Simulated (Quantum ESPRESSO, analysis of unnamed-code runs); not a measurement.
# MgH2 (Pbcn):F_H (+1), modes by finite differences (Quantum ESPRESSO)

Aim: the highest vibrational modes at F_H in MgH2 (Pbcn), charge +1, from forces under small displacements. Model: a cell of 96 host atoms with 1 H taken out and 1 F put in.

Program: Quantum ESPRESSO 7.5. Level of theory: Quantum ESPRESSO plane-wave DFT, LDA, GBRV 1.5 LDA potentials; relaxation and finite-displacement force constants of a defect supercell. Results are calculated unless marked as measured.

## (1) The starting structure

The cell holds 96 atoms: 32 Mg, 63 H and 1 F. Its edges and angles: a = 8.840 Å, b = 10.676 Å, c = 9.680 Å, α = 90.0°, β = 90.0°, γ = 90.0°. It derives from MgH2. Nearest the centre at fractional (0.635, 0.447, 0.539): F68 at 0.01 Å, Mg62 at 1.86 Å, Mg49 at 1.93 Å, Mg87 at 1.99 Å, H81 at 2.43 Å, H65 at 2.64 Å, H96 at 2.66 Å, H94 at 2.67 Å. The cell carries charge +1.

The host's cell was relaxed beforehand at this level; the supercell's shortest repeat is 8.8 Å, and it is sampled at the zone centre.

## (2) Relaxation

Harmonic modes want a structure without forces; the start is slightly displaced and has no symmetry.

File pw.in:

```
&CONTROL
  calculation = 'relax'
  prefix = 'pwscf'
  outdir = './tmp'
  pseudo_dir = './pseudo'
  tprnfor = .true.
  disk_io = 'low'
  nstep = 90
  forc_conv_thr = 0.00047
  etot_conv_thr = 0.0001
/
&SYSTEM
  ibrav = 0
  A = 8.83955105
  nat = 96
  ntyp = 3
  ecutwfc = 45
  ecutrho = 360
  nbnd = 203
  occupations = 'smearing'
  smearing = 'fd'
  degauss = 0.00073499
  nspin = 2
  starting_magnetization(1) = 0.05
  starting_magnetization(2) = 0.5
  starting_magnetization(3) = 0.0714
  tot_magnetization = 1
  tot_charge = 1
  nosym = .true.
/
&ELECTRONS
  conv_thr = 1d-07
  electron_maxstep = 100
  mixing_beta = 0.3
/
&IONS
  ion_dynamics = 'bfgs'
/
ATOMIC_SPECIES
Mg    24.3050 mg_lda_v1.4.uspp.F.UPF
H      1.0080 h_lda_v1.4.uspp.F.UPF
F     18.9984 f_lda_v1.4.uspp.F.UPF
CELL_PARAMETERS alat
   1.0000000000    0.0000000000    0.0000000000
   0.0000000000    1.2077002366    0.0000000000
   0.0000000000    0.0000000000    1.0950770361
ATOMIC_POSITIONS alat
Mg     0.2529135551    0.5024907080    0.4138786825
Mg    -0.0034993711    0.4053121875    0.1354996345
[... 2 atom lines left out ...]
H      0.3642720940    0.5409617391    0.2296073494
[... 1 atom line left out ...]
H      0.3849084432    0.3664155209    0.5060408133
[... 6 atom lines left out ...]
Mg     0.0006368947    0.4073341505    0.6847472363
[... 2 atom lines left out ...]
H      0.3659149697    0.5403992802    0.7789455635
[... 2 atom lines left out ...]
H      0.1316922773    0.5410786249    0.5889427731
[... 2 atom lines left out ...]
H      0.3840244019    0.2402507511    0.7769371945
[... 4 atom lines left out ...]
Mg    -0.0019034832    0.7997551286    0.4118108908
[... 4 atom lines left out ...]
H      0.3645361857    0.6667452490    0.5032140988
[... 5 atom lines left out ...]
Mg     0.2520698562    0.7047105592    0.6844067909
[... 7 atom lines left out ...]
H      0.3845300751    0.8431426979    0.7742884915
[... 1 atom line left out ...]
Mg     0.7505882911    0.5007730134    0.4092646314
Mg     0.5008733999    0.4008819620    0.1373912801
[... 1 atom line left out ...]
Mg     0.4984389325    0.1981762035    0.4122244939
H      0.8642793570    0.5415498495    0.2302228918
H      0.6131599775    0.3657551664    0.3185542582
H      0.8852530467    0.3672758165    0.5039666837
[... 5 atom lines left out ...]
Mg     0.7511072340    0.5010940319    0.9611900493
Mg     0.5007580846    0.4034858842    0.6795199723
Mg     0.7462412948    0.0991620795    0.6850420691
[... 1 atom line left out ...]
H      0.8652656110    0.5410690944    0.7800313294
H      0.6138830461    0.3645223473    0.8652663123
[... 1 atom line left out ...]
F      0.6357896935    0.5386789797    0.5905990780
[... 1 atom line left out ...]
H      0.6142294370    0.2373340021    0.5936900183
H      0.8866330544    0.2396529448    0.7761796338
[... 3 atom lines left out ...]
Mg     0.7517682175    0.7053934646    0.1365665185
Mg     0.4980118033    0.8045224223    0.4096807975
[... 4 atom lines left out ...]
H      0.8638259028    0.6664429062    0.5049556848
[... 2 atom lines left out ...]
H      0.6347940106    0.6661999465    0.3161595926
[... 1 atom line left out ...]
Mg     0.4979881253    1.0088674997    0.6832626800
Mg     0.7500106144    0.7078776413    0.6858400701
Mg     0.5011260997    0.8070789996    0.9582755389
[... 5 atom lines left out ...]
H      0.6151697373    0.8415098951    0.5907214216
H      0.8873283134    0.8410971370    0.7802876171
H      0.6353255251    0.6693033282    0.8624543679
K_POINTS gamma
```

Launch:

```bash
OMP_NUM_THREADS=1 mpirun -n 4 pw.x -in pw.in > pw.out
```

Log:

```text
[shortened: banners, details of potentials and solvers, and blank lines are left out]
     gamma-point specific algorithms are used
     one sub-group per band group will be used
     scalapack distributed-memory algorithm (size of sub-group:  2*  2 procs)
     bravais-lattice index     =            0
     lattice parameter (alat)  =      16.7043  a.u.
     unit-cell volume          =    6164.4034 (a.u.)^3
     number of atoms/cell      =           96
     number of atomic types    =            3
     number of electrons       =       389.00 (up: 195.00, down: 194.00)
     number of Kohn-Sham states=          203
     kinetic-energy cutoff     =      45.0000  Ry
     charge density cutoff     =     360.0000  Ry
     scf convergence threshold =      1.0E-07
     mixing beta               =       0.3000
     number of iterations used =            8  plain     mixing
     energy convergence thresh.=      1.0E-04
     force convergence thresh. =      4.7E-04
     Exchange-correlation=  SLA  PZ   NOGX NOGC
                           (   1   1   0   0   0   0   0)
     nstep                     =           90
     crystal axes: (cart. coord. in units of alat)
               a(1) = (   1.000000   0.000000   0.000000 )
               a(2) = (   0.000000   1.207700   0.000000 )
               a(3) = (   0.000000   0.000000   1.095077 )
     PseudoPot. # 1 for Mg read from file:
     mg_lda_v1.4.uspp.F.UPF
     Pseudo is Ultrasoft, Zval = 10.0
[...]
PseudoPot. # 2 for H  read from file:
     h_lda_v1.4.uspp.F.UPF
     Pseudo is Ultrasoft, Zval =  1.0
     PseudoPot. # 3 for F  read from file:
     f_lda_v1.4.uspp.F.UPF
     Pseudo is Ultrasoft, Zval =  7.0
     atomic species   valence    mass     pseudopotential
     Mg               10.00    24.30500     Mg( 1.00)
     H                 1.00     1.00800     H ( 1.00)
     F                 7.00    18.99840     F ( 1.00)
     Starting magnetic structure
     atomic species   magnetization
     Mg              0.050
     H               0.500
     F               0.071
     No symmetry found
     site n.     atom                  positions (alat units)
         1        Mg     tau(   1) = (   0.2529136   0.5024907   0.4138787  )
         2        Mg     tau(   2) = (  -0.0034994   0.4053122   0.1354996  )
         3        Mg     tau(   3) = (   0.2472401   0.1016430   0.1364558  )
         4        Mg     tau(   4) = (  -0.0020369   0.2000716   0.4122294  )
[...]
number of k points=     1  Fermi-Dirac smearing, width (Ry)=  0.0007
                       cart. coord. in units 2pi/alat
        k(    1) = (   0.0000000   0.0000000   0.0000000), wk =   1.0000000
     Dense  grid:   355470 G-vectors     FFT dimensions: ( 108, 125, 120)
     Smooth grid:   125626 G-vectors     FFT dimensions: (  72,  90,  80)
     Generating pointlists ...
     new r_m :   0.0864 (alat units)  1.4425 (a.u.) for type    1
     new r_m :   0.0864 (alat units)  1.4425 (a.u.) for type    2
     new r_m :   0.0869 (alat units)  1.4522 (a.u.) for type    3
     starting charge     380.3929, renormalised to     389.0000
     Self-consistent Calculation
     iteration #  1     ecut=    45.00 Ry     beta= 0.30
     total energy              =   -4124.84822753 Ry
     estimated scf accuracy    <       8.59283647 Ry
     total magnetization       =     1.00 Bohr mag/cell
     absolute magnetization    =     5.11 Bohr mag/cell
     iteration #  2     ecut=    45.00 Ry     beta= 0.30
     total energy              =   -4124.20587093 Ry
     estimated scf accuracy    <       2.73301246 Ry
     total magnetization       =     1.00 Bohr mag/cell
[...]
[... 139 further cycles ...]
[...]
iteration #  5     ecut=    45.00 Ry     beta= 0.30
     total energy              =   -4124.65332965 Ry
     estimated scf accuracy    <          1.1E-09 Ry
     total magnetization       =     1.00 Bohr mag/cell
     absolute magnetization    =     1.05 Bohr mag/cell
     iteration #  6     ecut=    45.00 Ry     beta= 0.30
     Magnetic moment per site  (integrated on atomic sphere of radius R)
     atom   1 (R=0.086)  charge=  7.9476  magn=  0.0005
     atom   2 (R=0.086)  charge=  7.9475  magn=  0.0005
     atom   3 (R=0.086)  charge=  7.9473  magn=  0.0004
     atom   4 (R=0.086)  charge=  7.9471  magn=  0.0005
[...]
End of self-consistent calculation
 ------ SPIN UP ------------
          k = 0.0000 0.0000 0.0000 ( 15690 PWs)   bands (ev):
   -70.7227 -70.7154 -70.7126 -70.7034 -70.7031 -70.7017 -70.6978 -70.6955
   -70.6945 -70.6931 -70.6929 -70.6925 -70.6893 -70.6877 -70.6875 -70.6870
   -70.6857 -70.6849 -70.6848 -70.6846 -70.6836 -70.6830 -70.6827 -70.6792
   -70.6770 -70.6768 -70.6755 -70.6696 -70.6622 -70.6595 -70.6578 -70.6478
[...]
------ SPIN DOWN ----------
          k = 0.0000 0.0000 0.0000 ( 15690 PWs)   bands (ev):
   -70.7226 -70.7149 -70.7118 -70.7030 -70.7021 -70.7012 -70.6969 -70.6949
   -70.6937 -70.6924 -70.6923 -70.6918 -70.6885 -70.6871 -70.6870 -70.6864
   -70.6851 -70.6845 -70.6843 -70.6842 -70.6830 -70.6825 -70.6820 -70.6785
   -70.6763 -70.6762 -70.6750 -70.6686 -70.6613 -70.6590 -70.6573 -70.6473
[...]
the spin up/dw Fermi energies are     4.3223    2.2399 ev
!    total energy              =   -4124.65332965 Ry
     estimated scf accuracy    <          1.3E-10 Ry
     smearing contrib. (-TS)   =      -0.00000005 Ry
     internal energy E=F+TS    =   -4124.65332959 Ry
     The total energy is F=E-TS. E is the sum of the following terms:
     one-electron contribution =   -3488.62675442 Ry
     hartree contribution      =    1686.81509163 Ry
     xc contribution           =    -579.41418769 Ry
     ewald contribution        =   -1743.42747912 Ry
     total magnetization       =     1.00 Bohr mag/cell
     absolute magnetization    =     1.05 Bohr mag/cell
     convergence has been achieved in   6 iterations
     Forces acting on atoms (cartesian axes, Ry/au):
     atom    1 type  1   force =     0.00009641    0.00014977   -0.00002462
     atom    2 type  1   force =    -0.00000323   -0.00001074   -0.00004026
     atom    3 type  1   force =     0.00003560   -0.00010708   -0.00006627
     atom    4 type  1   force =     0.00001934   -0.00001435    0.00013771
[...]
Total force =     0.001852     Total SCF correction =     0.000033
     Energy error            =      7.2E-06 Ry
     Gradient error          =      6.2E-04 Ry/Bohr
     number of scf cycles    =  23
     number of bfgs steps    =  22
     energy             old  =   -4124.6533224720 Ry
     energy             new  =   -4124.6533296455 Ry
     CASE: energy            _new < energy            _old
     new trust radius        =       0.0025340306 bohr
     new conv_thr            =       0.0000000010 Ry
ATOMIC_POSITIONS (alat)
Mg               0.2490060155        0.5024277600        0.4109927928
Mg               0.0007309116        0.4030060831        0.1366856816
Mg               0.2501217768        0.1017099721        0.1370782727
Mg               0.0007255578        0.1999452926        0.4108612996
[...]
Generating pointlists ...
     Self-consistent Calculation
     iteration #  1     ecut=    45.00 Ry     beta= 0.30
     total energy              =   -4124.65333700 Ry
     estimated scf accuracy    <       0.00000348 Ry
     total magnetization       =     1.00 Bohr mag/cell
     absolute magnetization    =     1.05 Bohr mag/cell
     iteration #  2     ecut=    45.00 Ry     beta= 0.30
     total energy              =   -4124.65333660 Ry
     estimated scf accuracy    <       0.00000125 Ry
     total magnetization       =     1.00 Bohr mag/cell
[...]
iteration #  5     ecut=    45.00 Ry     beta= 0.30
     total energy              =   -4124.65333666 Ry
     estimated scf accuracy    <          1.1E-09 Ry
     total magnetization       =     1.00 Bohr mag/cell
     absolute magnetization    =     1.05 Bohr mag/cell
     iteration #  6     ecut=    45.00 Ry     beta= 0.30
     Magnetic moment per site  (integrated on atomic sphere of radius R)
     atom   1 (R=0.086)  charge=  7.9477  magn=  0.0005
     atom   2 (R=0.086)  charge=  7.9475  magn=  0.0005
     atom   3 (R=0.086)  charge=  7.9473  magn=  0.0004
     atom   4 (R=0.086)  charge=  7.9472  magn=  0.0005
[...]
End of self-consistent calculation
 ------ SPIN UP ------------
          k = 0.0000 0.0000 0.0000 ( 15690 PWs)   bands (ev):
   -70.7238 -70.7155 -70.7141 -70.7032 -70.7031 -70.7019 -70.6977 -70.6954
   -70.6943 -70.6930 -70.6929 -70.6916 -70.6899 -70.6883 -70.6875 -70.6865
   -70.6851 -70.6849 -70.6847 -70.6844 -70.6837 -70.6836 -70.6827 -70.6788
   -70.6772 -70.6771 -70.6757 -70.6683 -70.6629 -70.6591 -70.6574 -70.6477
[...]
------ SPIN DOWN ----------
          k = 0.0000 0.0000 0.0000 ( 15690 PWs)   bands (ev):
   -70.7237 -70.7150 -70.7133 -70.7028 -70.7021 -70.7014 -70.6969 -70.6949
   -70.6934 -70.6926 -70.6921 -70.6909 -70.6891 -70.6877 -70.6868 -70.6859
   -70.6846 -70.6843 -70.6843 -70.6839 -70.6832 -70.6831 -70.6821 -70.6780
   -70.6765 -70.6764 -70.6752 -70.6673 -70.6620 -70.6586 -70.6568 -70.6472
[...]
the spin up/dw Fermi energies are     4.3224    2.2398 ev
!    total energy              =   -4124.65333666 Ry
     estimated scf accuracy    <          1.5E-10 Ry
     smearing contrib. (-TS)   =      -0.00000005 Ry
     internal energy E=F+TS    =   -4124.65333660 Ry
     The total energy is F=E-TS. E is the sum of the following terms:
     one-electron contribution =   -3488.63983301 Ry
     hartree contribution      =    1686.82146992 Ry
     xc contribution           =    -579.41429154 Ry
     ewald contribution        =   -1743.42068198 Ry
     total magnetization       =     1.00 Bohr mag/cell
     absolute magnetization    =     1.05 Bohr mag/cell
     convergence has been achieved in   6 iterations
     Forces acting on atoms (cartesian axes, Ry/au):
     atom    1 type  1   force =     0.00014554    0.00011629   -0.00000660
     atom    2 type  1   force =    -0.00001101   -0.00001839   -0.00004378
     atom    3 type  1   force =     0.00002766   -0.00005952   -0.00005091
     atom    4 type  1   force =     0.00002158   -0.00010393    0.00008719
[...]
Total force =     0.001608     Total SCF correction =     0.000037
     Energy error            =      7.0E-06 Ry
     Gradient error          =      4.6E-04 Ry/Bohr
     bfgs converged in  24 scf cycles and  23 bfgs steps
     (criteria: energy <  1.0E-04 Ry, force <  4.7E-04 Ry/Bohr)
     End of BFGS Geometry Optimization
     Final energy             =   -4124.6533366564 Ry
Begin final coordinates
ATOMIC_POSITIONS (alat)
Mg               0.2490060155        0.5024277600        0.4109927928
Mg               0.0007309116        0.4030060831        0.1366856816
Mg               0.2501217768        0.1017099721        0.1370782727
Mg               0.0007255578        0.1999452926        0.4108612996
[...]
End final coordinates
   JOB DONE.
```

The job ended after 20 min (4 MPI ranks of Arm Neoverse V1, shared host; peak memory 2.4 GiB).

[end of part 1 of 2]

[Logs are printed without paths, hosts, clocks, repeated set-up lines and the standing remarks that a program may print on its own settings, such as how far it seeks lower states.]

[Hosts, paths, dates, database ids (printed as entryN), source tags and the programs' standing remarks are cut or masked in the printed files.]
